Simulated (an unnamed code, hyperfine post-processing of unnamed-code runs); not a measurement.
# Li3MnPCO7: isotropic lines and sites in a paramagnetic 7Li spectrum

Calculated values: DFT, PBEsol+U, plane-wave PAW, default files (PAW set soft_2), collinear spin, scalar-relativistic (unnamed code), contact and point-dipole shifts scaled to 340 K with Θ = 0 K (a pure Curie law); spin-only moments, above the ordering temperature.

```cif
data_structure
_symmetry_space_group_name_H-M 'P 1'
_symmetry_Int_Tables_number 1
_cell_length_a 5.1945
_cell_length_b 6.7200
_cell_length_c 8.7811
_cell_angle_alpha 79.634
_cell_angle_beta 88.417
_cell_angle_gamma 89.833
_cell_volume 301.40
loop_
_atom_site_label
_atom_site_type_symbol
_atom_site_fract_x
_atom_site_fract_y
_atom_site_fract_z
_atom_site_occupancy
Mn1 Mn 0.85741 0.74795 0.62581 1
Mn2 Mn 0.14259 0.25205 0.37419 1
P3 P 0.65413 0.24774 0.56446 1
P4 P 0.34587 0.75226 0.43554 1
O5 O 0.23421 0.28809 0.91054 1
O6 O 0.04285 0.80172 0.88862 1
O7 O 0.64599 0.70472 0.84706 1
O8 O 0.74238 0.41754 0.65129 1
O9 O 0.81546 0.06158 0.63513 1
O10 O 0.36095 0.20446 0.58891 1
O11 O 0.27270 0.69716 0.61236 1
O12 O 0.72730 0.30284 0.38764 1
O13 O 0.63905 0.79554 0.41109 1
O14 O 0.18454 0.93842 0.36487 1
O15 O 0.25762 0.58246 0.34871 1
O16 O 0.35401 0.29528 0.15294 1
O17 O 0.95715 0.19828 0.11138 1
O18 O 0.76579 0.71191 0.08946 1
C19 C 0.82299 0.74050 0.94450 1
C20 C 0.17701 0.25950 0.05550 1
Li21 Li 0.46247 0.47851 0.79118 1
Li22 Li 0.34667 0.86679 0.77341 1
Li23 Li 0.04070 0.22346 0.74663 1
Li24 Li 0.95930 0.77654 0.25337 1
Li25 Li 0.65333 0.13321 0.22659 1
Li26 Li 0.53753 0.52149 0.20882 1
```

7Li MAS at 2.35 T (38.9 MHz), 62.5 kHz, 340 K; contact and dipolar shift alone, no orbital or quadrupolar part; lines under 1.5 % of the strongest are left out. Lines of the NMR spectrum (strongest = 100):

| position (ppm) | intensity |
| --- | --- |
| -1637.7 | 5.3 |
| -1589.5 | 4.2 |
| -1532.4 | 2.7 |
| -30.6 | 95 |
| 17.7 | 97 |
| 74.8 | 100 |
| 1576.6 | 4.7 |
| 1624.8 | 3.7 |
| 1682.0 | 3.1 |

**Question.** Which lines are isotropic ones rather than spinning sidebands, and which Li atoms give them?

Sidebands are spaced by 1607 ppm (the spinning rate over the resonance of 38.9 MHz). An isotropic line need not be the tallest: it is the area-weighted centre of its own family of sidebands, and the one that stays put when the rate is changed. Isotropic shifts: 18 ppm for atom 21 and the 1 atom equivalent to it (2 Mn through links of 87 to 90° (2) and 121° (1)), reduced anisotropy 1189 ppm; -31 ppm for atom 22 and the 1 atom equivalent to it (2 Mn through links of 85 to 93° (2) and 97° (1)), reduced anisotropy 1321 ppm; 75 ppm for atom 23 and the 1 atom equivalent to it (3 Mn through links of 97° (1), 111° (1) and 126° (1)), reduced anisotropy -1010 ppm. The families' total areas stand as 1:1:1; where areas are equal the match rests on the calculation.

Run time: 46 s on 4 threads of Arm Neoverse V1, shared host (unnamed code, SCF and fields at the nuclei, PBEsol+U, spin-polarised, Li3MnPCO7, 26 atoms, k-mesh 4×3×3, cutoff 420 eV).

[Logs are printed without paths, hosts, clocks, repeated set-up lines and the standing remarks that a program may print on its own settings, such as how far it seeks lower states.]

[Hosts, paths, dates, database ids (printed as entryN), source tags and the programs' standing remarks are cut or masked in the printed files.]
